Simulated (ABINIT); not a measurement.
# Gallium (Cmce): zone-centre phonons, part 2 of 3

Aim: the zone-centre modes of Gallium (Cmce).

ABINIT 10.8.3; DFT LDA, scalar-relativistic, plane waves, HGH norm-conserving pseudopotentials.

So far. Step 3 (Relaxing the cell and atoms): The volume changes by -11.4 % in this run and stands -11.4 % from the first cell. The relaxed cell has a, b, c = 4.337, 7.343, 4.360 Å (conventional setting).

### Step 5. Zone-centre response

At q = 0 one unit cell holds all displacements. The response is solved for single atoms along the cell's directions, and symmetry skips those that follow from others. The crystal is treated as a metal, which screens a static field, so no field response is asked.

The input, dfpt_gamma.abi:

```

# common to the responses
getwfk_filepath "gso_WFK"
kptopt 2
nqpt 1
qpt 0.0 0.0 0.0
asr 0
chneut 0

# displacements
rfphon 1
rfatpol 1 4
rfdir 1 1 1
tolvrs 1.0d-10
prtwf 0

# basis, mesh and filling
ecut 20.0
ixc 7
ngkpt 10 10 8
nshiftk 1
shiftk 0.0 0.0 0.0
istwfk *1
occopt 7
tsmear 0.01
nband 12
nstep 100
diemac 1000000.0
prtebands 0
prtgsr 0
useylm 1

# cell and atoms
acell 8.058175174 8.058175174 8.238441381
rprim 
    0.508583308 -0.8610127867 0.0
    0.508583308 0.8610127867 0.0
    0.0 0.0 1.0
ntypat 1
znucl 31
natom 4
typat 1 1 1 1
xred 
    0.8446426043 0.1553573957 0.0837144288
    0.6553573957 0.3446426043 0.5837144288
    0.1553573957 0.8446426043 0.9162855712
    0.3446426043 0.6553573957 0.4162855712
pp_dirpath "./pseudo"
pseudos "Ga.hgh"
```

Run with:

```sh
> OMP_NUM_THREADS=1 mpirun -n 16 abinit dfpt_gamma.abi > dfpt_gamma.log
```

Numbers of over 12 decimals in the logs are rounded to 6 here.

dfpt_gamma.abo, the main output file:

```text
[banners, grids, parts of the stress and lines that vanish by symmetry left out]
- input  file    -> dfpt_gamma.abi
- output file    -> dfpt_gamma.abo
- root for input  files -> dfpt_gammai
- root for output files -> dfpt_gammao

 Symmetries : space group Cm c a (# 64); Bravais oC (1-face-center ortho.)
================================================================================
 Values of the parameters that define the memory need of the present run (RF).
     intxc =       0      iscf =       7    lmnmax =      14     lnmax =       6
     mgfft =      36  mpssoang =       3    mqgrid =    3001     natom =       4
  nloc_mem =       1    nspden =       1   nspinor =       1    nsppol =       1
      nsym =       8    n1xccc =       0    ntypat =       1    occopt =       7
   xclevel =       1
-    mband =          12        mffmem =           1         mkmem =          26
-   mkqmem =          26        mk1mem =          26           mpw =        2021
      nfft =       46656          nkpt =         404
- my_mband =          12
================================================================================
================================================================================

--------------------------------------------------------------------------------
------------- Echo of variables that govern the present computation ------------
--------------------------------------------------------------------------------
-
- outvars: echo of selected default values
-   iomode0 =  0 , fftalg0 =312 , wfoptalg0 =  0
-
- outvars: echo of global parameters not present in the input file
-  max_nthreads =    1
-
 -outvars: echo values of preprocessed input variables
 [... echo left out ...]
================================================================================

 chkinp: Checking input parameters for consistency.

[...]
== DATASET  1 ==================================================================
-   mpi_nproc: 16, omp_nthreads: 1 (-1 if OMP is not activated)

--- !DatasetInfo
iteration_state: {dtset: 1, }
dimensions: {natom: 4, nkpt: 404, mband: 12, nsppol: 1, nspinor: 1, nspden: 1, mpw: 2021, }
cutoff_energies: {ecut:  20.0, pawecutdg:  -1.0, }
electrons: {nelect:   1.20000000E+01, charge:   0.00000000E+00, occopt:   7.00000000E+00, tsmear:   1.00000000E-02, }
meta: {optdriver: 1, rfphon: 1, }
...

 mkfilename: getwfk from: gso_WFK

 Exchange-correlation functional for the present dataset will be:
  LDA: Perdew-Wang 92 LSD fit to Ceperley-Alder data - ixc=7
 Citation for XC functional:
  J.P.Perdew and Y.Wang, PRB 45, 13244 (1992)

 Real(R)+Recip(G) space primitive vectors, cartesian coordinates (Bohr,Bohr^-1):
 R(1)=  4.0982534 -6.9381919  0.0000000  G(1)=  0.1220032 -0.0720649  0.0000000
 R(2)=  4.0982534  6.9381919  0.0000000  G(2)=  0.1220032  0.0720649  0.0000000
 R(3)=  0.0000000  0.0000000  8.2384414  G(3)=  0.0000000  0.0000000  0.1213822
 Unit cell volume ucvol=  4.6851140E+02 bohr^3
 Angles (23,13,12)=  9.00000000E+01  9.00000000E+01  1.18860979E+02 degrees
 setup1 : take into account q-point for computing boxcut.

 getcut: wavevector=  0.0000  0.0000  0.0000  ngfft=  36  36  36
         ecut(hartree)=     20.000   => boxcut(ratio)=   2.17059

--- Pseudopotential description ------------------------------------------------
- pspini: atom type   1  psp file is ./pseudo/Ga.hgh

   2.83738595E+02                                ecore*ucvol(ha*bohr**3)
--------------------------------------------------------------------------------

 ==>  initialize data related to q vector <==

 The list of irreducible perturbations for this q vector is:
    1)    idir= 1    ipert=   1
    2)    idir= 3    ipert=   1

[...]
The perturbation idir=   2  ipert=   1 is
 symmetric of a previously calculated perturbation.
 So, its SCF calculation is not needed.

 The perturbation idir=   1  ipert=   2 is
 symmetric of a previously calculated perturbation.
 So, its SCF calculation is not needed.

 The perturbation idir=   2  ipert=   2 is
 symmetric of a previously calculated perturbation.
 So, its SCF calculation is not needed.

 The perturbation idir=   3  ipert=   2 is
 symmetric of a previously calculated perturbation.
 So, its SCF calculation is not needed.

[...]
The perturbation idir=   2  ipert=   4 is
 symmetric of a previously calculated perturbation.
 So, its SCF calculation is not needed.

 The perturbation idir=   3  ipert=   4 is
 symmetric of a previously calculated perturbation.
 So, its SCF calculation is not needed.

--------------------------------------------------------------------------------
 Perturbation wavevector (in red.coord.)   0.000000  0.000000  0.000000
 Perturbation : displacement of atom   1   along direction   1
 The set of symmetries contains only one element for this perturbation.

[...]
dfpt_looppert : total number of electrons, from k and k+q
  fully or partially occupied states are    1.200000E+01 and    1.200000E+01.
 Initialisation of the first-order wave-functions :
  ireadwf=   0

--- !BeginCycle
iteration_state: {dtset: 1, }
solver: {iscf: 7, nstep: 100, nline: 4, wfoptalg: 0, }
tolerances: {tolvrs: 1.00E-10, }
...

     iter   2DEtotal(Ha)        deltaE(Ha) residm    vres2
-ETOT  1   13.906352478412     -4.312E+01 1.817E-01 2.382E+04
 ETOT  2   4.237870     -9.668E+00 1.575E-02 2.215E+02
 ETOT  3   4.162979     -7.489E-02 1.183E-03 5.168E+00
 ETOT  4   4.161488     -1.491E-03 1.385E-05 1.059E-01
 ETOT  5   4.161462     -2.615E-05 8.455E-07 1.423E-03
[...]
At SCF step    9       vres2   =  4.98E-11 < tolvrs=  1.00E-10 =>converged.
[...]
Mean square residual over all n,k,spin=   15.588E-16; max=  11.154E-13

 Thirteen components of 2nd-order total energy (hartree) are
 1,2,3: 0th-order hamiltonian combined with 1st-order wavefunctions
     kin0=   5.23116079E+01 eigvalue=  -7.45600036E-02  local=  -2.20046805E+01
 4,5,6: 1st-order hamiltonian combined with 1st and 0th-order wfs
 loc psp =  -1.53685371E+01  Hartree=   1.03438705E+01     xc=  -5.18874380E+00
 note that "loc psp" includes a xc core correction that could be resolved
 7,8,9: eventually, occupation + non-local contributions
    edocc=   5.12231704E+00     enl0=   1.23502859E+01   enl1=  -9.03516565E+01
 1-9 gives the relaxation energy (to be shifted if some occ is /=2.0)
   erelax=  -5.28600966E+01
 10,11,12 Non-relaxation  contributions : frozen-wavefunctions and Ewald
 fr.local=  -6.47563159E+00 fr.nonlo=   4.89070248E+01  Ewald=   1.45901646E+01
 13,14 Frozen wf xc core corrections (1) and (2)
 frxc 1  =   0.00000000E+00  frxc 2 =   0.00000000E+00
 Resulting in :
 2DEtotal=    0.4161461254E+01 Ha. Also 2DEtotal=    0.113239129539E+03 eV
    (2DErelax=   -5.2860096605E+01 Ha. 2DEnonrelax=    5.7021557859E+01 Ha)
    (  non-var. 2DEtotal :    4.1614610506E+00 Ha)

[...]
Perturbation wavevector (in red.coord.)   0.000000  0.000000  0.000000
 Perturbation : displacement of atom   1   along direction   3
 Found     2 symmetries that leave the perturbation invariant.

--------------------------------------------------------------------------------

--------------------------------------------------------------------------------

 dfpt_looppert : total number of electrons, from k and k+q
  fully or partially occupied states are    1.200000E+01 and    1.200000E+01.
 Initialisation of the first-order wave-functions :
  ireadwf=   0

--- !BeginCycle
iteration_state: {dtset: 1, }
solver: {iscf: 7, nstep: 100, nline: 4, wfoptalg: 0, }
tolerances: {tolvrs: 1.00E-10, }
...

     iter   2DEtotal(Ha)        deltaE(Ha) residm    vres2
-ETOT  1   27.615804456832     -3.260E+01 2.506E-01 7.109E+04
[...]
ETOT  8   3.413006     -1.128E-10 1.266E-09 3.389E-09
 ETOT  9   3.413006     -1.016E-12 2.953E-11 2.559E-11

 At SCF step    9       vres2   =  2.56E-11 < tolvrs=  1.00E-10 =>converged.
[...]
Mean square residual over all n,k,spin=   26.485E-15; max=  29.527E-12

 Thirteen components of 2nd-order total energy (hartree) are
 1,2,3: 0th-order hamiltonian combined with 1st-order wavefunctions
     kin0=   5.39908604E+01 eigvalue=  -9.15622214E-02  local=  -2.25980106E+01
 4,5,6: 1st-order hamiltonian combined with 1st and 0th-order wfs
 loc psp =  -2.24994472E+01  Hartree=   1.28544877E+01     xc=  -5.49869065E+00
 note that "loc psp" includes a xc core correction that could be resolved
 7,8,9: eventually, occupation + non-local contributions
    edocc=   5.61885003E+00     enl0=   1.25232262E+01   enl1=  -9.10988738E+01
 1-9 gives the relaxation energy (to be shifted if some occ is /=2.0)
   erelax=  -5.67991602E+01
 10,11,12 Non-relaxation  contributions : frozen-wavefunctions and Ewald
 fr.local=  -6.47886488E+00 fr.nonlo=   4.90095904E+01  Ewald=   1.76814407E+01
 13,14 Frozen wf xc core corrections (1) and (2)
 frxc 1  =   0.00000000E+00  frxc 2 =   0.00000000E+00
 Resulting in :
 2DEtotal=    0.3413005997E+01 Ha. Also 2DEtotal=    0.928726244446E+02 eV
    (2DErelax=   -5.6799160183E+01 Ha. 2DEnonrelax=    6.0212166180E+01 Ha)
    (  non-var. 2DEtotal :    3.4130057161E+00 Ha)

[...]
---- first-order wavefunction calculations are completed ----

 ==> Compute Derivative Database <==

 [... matrices left out ...]
  Phonon wavevector (reduced coordinates) :  0.00000  0.00000  0.00000
 Phonon energies in Hartree :
  -1.315953E-06  1.436769E-06  1.523515E-06  2.100519E-04  4.670363E-04
   4.692452E-04  4.993003E-04  7.002004E-04  8.546459E-04  8.673181E-04
   1.012756E-03  1.119710E-03
 Phonon frequencies in cm-1    :
- -2.888183E-01  3.153344E-01  3.343729E-01  4.610106E+01  1.025026E+02
-  1.029874E+02  1.095838E+02  1.536762E+02  1.875731E+02  1.903543E+02
-  2.222743E+02  2.457479E+02

== END DATASET(S) ==============================================================
================================================================================

 -outvars: echo values of variables after computation
            acell      8.0581751740E+00  8.0581751740E+00  8.2384413810E+00 Bohr
           etotal      3.4130059970E+00
            fcart      0.0000000000E+00  0.0000000000E+00  0.0000000000E+00
           strten      0.0000000000E+00  0.0000000000E+00  0.0000000000E+00
================================================================================
```

Elapsed: 28 s, on 16 MPI ranks of Arm Neoverse V1, shared host.

Numbers from this step:

* largest acoustic frequency at the zone centre before the sum rule: 0.33 cm⁻¹
* highest optical zone-centre mode (no LO-TO term): 245.8 cm⁻¹
* lowest optical zone-centre mode: 46.1 cm⁻¹

The acoustic modes at Γ come out as far as 0.3 cm⁻¹ from zero, where they should vanish, a small numerical error.

### Step 6. Modes with the sum rule

anaddb reads the merged derivatives and imposes the acoustic sum rule.

The input, anaddb.abi:

```
ddb_filepath "gamma_DDB"
output_file "anaddb.abo"
outdata_prefix "anaddb"
asr 1
chneut 1
enunit 2
eivec 1
nph1l 1
qph1l 0.0 0.0 0.0 1.0
```

The input, mrgddb.in:

```
gamma_DDB
merged
2
dfpt_gammao_DDB
gso_DDB
```

Run with:

```sh
> mrgddb < mrgddb.in > mrgddb.log
> OMP_NUM_THREADS=1 anaddb anaddb.abi > anaddb.log
```

anaddb.abo, the main output file:

```text
[banners, grids, parts of the stress and lines that vanish by symmetry left out]
-outvars_anaddb: echo values of input variables ----------------------

 Miscellaneous information :
      enunit         2
       eivec         1
         asr         1
 First list of wavevector (reduced coord.) :
       nph1l         1
       qph1l
                     0.00000000E+00  0.00000000E+00  0.00000000E+00    1.000E+00

================================================================================

 read the DDB information and perform some checks

  ==== Info on the Cryst% object ====
 Real(R)+Recip(G) space primitive vectors, cartesian coordinates (Bohr,Bohr^-1):
 R(1)=  4.0982534 -6.9381919  0.0000000  G(1)=  0.1220032 -0.0720649  0.0000000
 R(2)=  4.0982534  6.9381919  0.0000000  G(2)=  0.1220032  0.0720649  0.0000000
 R(3)=  0.0000000  0.0000000  8.2384414  G(3)=  0.0000000  0.0000000  0.1213822
 Unit cell volume ucvol=  4.6851140E+02 bohr^3
 Angles (23,13,12)=  9.00000000E+01  9.00000000E+01  1.18860979E+02 degrees
 Time-reversal symmetry is present
 Reduced atomic positions [iatom, xred, symbol]:
    1)    0.8446426  0.1553574  0.0837144  Ga
    2)    0.6553574  0.3446426  0.5837144  Ga
    3)    0.1553574  0.8446426  0.9162856  Ga
    4)    0.3446426  0.6553574  0.4162856  Ga

 DDB file with 3 blocks has been read.

================================================================================

 Treat the first list of vectors

  Phonon wavevector (reduced coordinates) :  0.00000  0.00000  0.00000
 Phonon energies in Hartree :
   0.000000E+00  0.000000E+00  0.000000E+00  2.100463E-04  4.670381E-04
   4.692430E-04  4.992980E-04  7.002012E-04  8.546469E-04  8.673168E-04
   1.012755E-03  1.119709E-03
 Phonon energies in meV     :
-  0.000000E+00  0.000000E+00  0.000000E+00  5.715652E+00  1.270876E+01
-  1.276875E+01  1.358659E+01  1.905344E+01  2.325613E+01  2.360089E+01
-  2.755848E+01  3.046883E+01
 Phonon frequencies in cm-1    :
-  0.000000E+00  0.000000E+00  0.000000E+00  4.609984E+01  1.025030E+02
-  1.029869E+02  1.095832E+02  1.536764E+02  1.875733E+02  1.903540E+02
-  2.222741E+02  2.457477E+02
 Phonon frequencies in Thz     :
-  0.000000E+00  0.000000E+00  0.000000E+00  1.382039E+00  3.072963E+00
-  3.087471E+00  3.285223E+00  4.607102E+00  5.623306E+00  5.706670E+00
-  6.663611E+00  7.367331E+00
 Phonon energies in Kelvin  :
-  0.000000E+00  0.000000E+00  0.000000E+00  6.632739E+01  1.474790E+02
-  1.481752E+02  1.576658E+02  2.211060E+02  2.698761E+02  2.738770E+02
-  3.198029E+02  3.535761E+02

 Eigendisplacements
 (will be given, for each mode : in cartesian coordinates
   for each atom the real part of the displacement vector,
   then the imaginary part of the displacement vector - absolute values smaller than 1.0d-7 are set to zero)
  Mode number    1   Energy    0.000000E+00
 Attention : low frequency mode.
   (Could be unstable or acoustic mode)
-  1  0.00000000E+00  0.00000000E+00  1.40249693E-03
-     0.00000000E+00  0.00000000E+00  0.00000000E+00
-  2  0.00000000E+00  0.00000000E+00  1.40249693E-03
-     0.00000000E+00  0.00000000E+00  0.00000000E+00
-  3  0.00000000E+00  0.00000000E+00  1.40249693E-03
-     0.00000000E+00  0.00000000E+00  0.00000000E+00
-  4  0.00000000E+00  0.00000000E+00  1.40249693E-03
-     0.00000000E+00  0.00000000E+00  0.00000000E+00
  Mode number    2   Energy    0.000000E+00
 Attention : low frequency mode.
   (Could be unstable or acoustic mode)
-  1  0.00000000E+00  1.40249693E-03  0.00000000E+00
-     0.00000000E+00  0.00000000E+00  0.00000000E+00
-  2  0.00000000E+00  1.40249693E-03  0.00000000E+00
-     0.00000000E+00  0.00000000E+00  0.00000000E+00
-  3  0.00000000E+00  1.40249693E-03  0.00000000E+00
-     0.00000000E+00  0.00000000E+00  0.00000000E+00
-  4  0.00000000E+00  1.40249693E-03  0.00000000E+00
-     0.00000000E+00  0.00000000E+00  0.00000000E+00
  Mode number    3   Energy    0.000000E+00
 Attention : low frequency mode.
   (Could be unstable or acoustic mode)
-  1  1.40249693E-03  0.00000000E+00  0.00000000E+00
-     0.00000000E+00  0.00000000E+00  0.00000000E+00
-  2  1.40249693E-03  0.00000000E+00  0.00000000E+00
-     0.00000000E+00  0.00000000E+00  0.00000000E+00
-  3  1.40249693E-03  0.00000000E+00  0.00000000E+00
-     0.00000000E+00  0.00000000E+00  0.00000000E+00
-  4  1.40249693E-03  0.00000000E+00  0.00000000E+00
-     0.00000000E+00  0.00000000E+00  0.00000000E+00
  Mode number    4   Energy    2.100463E-04
;  1  1.40249693E-03  0.00000000E+00  0.00000000E+00
;     0.00000000E+00  0.00000000E+00  0.00000000E+00
;  2 -1.40249693E-03  0.00000000E+00  0.00000000E+00
;     0.00000000E+00  0.00000000E+00  0.00000000E+00
;  3 -1.40249693E-03  0.00000000E+00  0.00000000E+00
;     0.00000000E+00  0.00000000E+00  0.00000000E+00
;  4  1.40249693E-03  0.00000000E+00  0.00000000E+00
;     0.00000000E+00  0.00000000E+00  0.00000000E+00
  Mode number    5   Energy    4.670381E-04
;  1  0.00000000E+00  2.43337343E-04 -1.38122576E-03
;     0.00000000E+00  0.00000000E+00  0.00000000E+00
;  2  0.00000000E+00 -2.43337343E-04 -1.38122576E-03
;     0.00000000E+00  0.00000000E+00  0.00000000E+00
;  3  0.00000000E+00 -2.43337343E-04  1.38122576E-03
;     0.00000000E+00  0.00000000E+00  0.00000000E+00
;  4  0.00000000E+00  2.43337343E-04  1.38122576E-03
;     0.00000000E+00  0.00000000E+00  0.00000000E+00
  Mode number    6   Energy    4.692430E-04
;  1  0.00000000E+00  1.40249693E-03  0.00000000E+00
;     0.00000000E+00  0.00000000E+00  0.00000000E+00
;  2  0.00000000E+00 -1.40249693E-03  0.00000000E+00
;     0.00000000E+00  0.00000000E+00  0.00000000E+00
;  3  0.00000000E+00  1.40249693E-03  0.00000000E+00
;     0.00000000E+00  0.00000000E+00  0.00000000E+00
;  4  0.00000000E+00 -1.40249693E-03  0.00000000E+00
;     0.00000000E+00  0.00000000E+00  0.00000000E+00
  Mode number    7   Energy    4.992980E-04
;  1  1.40249693E-03  0.00000000E+00  0.00000000E+00
;     0.00000000E+00  0.00000000E+00  0.00000000E+00
;  2 -1.40249693E-03  0.00000000E+00  0.00000000E+00
;     0.00000000E+00  0.00000000E+00  0.00000000E+00
[...]
Mode number    8   Energy    7.002012E-04
[...]
Mode number    9   Energy    8.546469E-04
[...]
Mode number   10   Energy    8.673168E-04
[...]
Mode number   11   Energy    1.012755E-03
[...]
;  2  0.00000000E+00  1.24631630E-03 -6.43189965E-04
;     0.00000000E+00  0.00000000E+00  0.00000000E+00
;  3  0.00000000E+00 -1.24631630E-03 -6.43189965E-04
;     0.00000000E+00  0.00000000E+00  0.00000000E+00
;  4  0.00000000E+00 -1.24631630E-03  6.43189965E-04
;     0.00000000E+00  0.00000000E+00  0.00000000E+00
  Mode number   12   Energy    1.119709E-03
;  1  0.00000000E+00  1.38122576E-03  2.43337343E-04
;     0.00000000E+00  0.00000000E+00  0.00000000E+00
;  2  0.00000000E+00 -1.38122576E-03  2.43337343E-04
;     0.00000000E+00  0.00000000E+00  0.00000000E+00
;  3  0.00000000E+00 -1.38122576E-03 -2.43337343E-04
;     0.00000000E+00  0.00000000E+00  0.00000000E+00
;  4  0.00000000E+00  1.38122576E-03 -2.43337343E-04
;     0.00000000E+00  0.00000000E+00  0.00000000E+00

 Analysis of degeneracies and characters (maximum tolerance=1.00E-06 a.u.)
 For each vibration mode, or group of modes if degenerate,
 the characters are given for each symmetry operation (see the list in the log file).
 Symmetry characters of vibration mode #   1
       degenerate with vibration modes #   2 to    3
  3.0 -3.0 -1.0  1.0 -1.0  1.0 -1.0  1.0
 Symmetry characters of vibration mode #   4
  1.0  1.0 -1.0 -1.0  1.0  1.0 -1.0 -1.0
 Symmetry characters of vibration mode #   5
  1.0  1.0  1.0  1.0  1.0  1.0  1.0  1.0
 Symmetry characters of vibration mode #   6
  1.0 -1.0 -1.0  1.0  1.0 -1.0 -1.0  1.0
 Symmetry characters of vibration mode #   7
  1.0 -1.0  1.0 -1.0  1.0 -1.0  1.0 -1.0
 Symmetry characters of vibration mode #   8
  1.0  1.0 -1.0 -1.0 -1.0 -1.0  1.0  1.0
 Symmetry characters of vibration mode #   9
  1.0 -1.0  1.0 -1.0 -1.0  1.0 -1.0  1.0
 Symmetry characters of vibration mode #  10
  1.0  1.0  1.0  1.0 -1.0 -1.0 -1.0 -1.0
 Symmetry characters of vibration mode #  11
  1.0  1.0 -1.0 -1.0 -1.0 -1.0  1.0  1.0
 Symmetry characters of vibration mode #  12
  1.0  1.0  1.0  1.0  1.0  1.0  1.0  1.0
-
```

Run time: 0.51 s. Hardware: 1 thread.

No LO-TO term; unit eigenvectors of the mass-weighted matrix, from anaddb's displacements. Modes at Γ:

```tsv
mode	frequency (cm⁻¹)
1	0.0
2	0.0
3	0.0
4	46.1
5	102.5
6	103.0
7	109.6
8	153.7
9	187.6
10	190.4
11	222.3
12	245.7
```

Displacements in mode 4 (46.1 cm⁻¹), the largest set to 1:
```
Ga1  1.00  0.00  0.00
Ga2 -1.00  0.00  0.00
Ga3 -1.00  0.00  0.00
Ga4  1.00  0.00  0.00
```

Displacements in mode 9 (187.6 cm⁻¹), the largest set to 1:
```
Ga1  0.00  0.00  1.00
Ga2  0.00  0.00 -1.00
Ga3  0.00  0.00  1.00
Ga4  0.00  0.00 -1.00
```

The rule moves no optical mode by more than 0.1 cm⁻¹.

[end of part 2 of 3]

[Host names and launcher messages were left out of these logs when they were recorded.]

[Logs are printed without paths, hosts, clocks, repeated set-up lines and the standing remarks that a program may print on its own settings, such as how far it seeks lower states.]

[Hosts, paths, dates, database ids (printed as entryN), source tags and the programs' standing remarks are cut or masked in the printed files.]
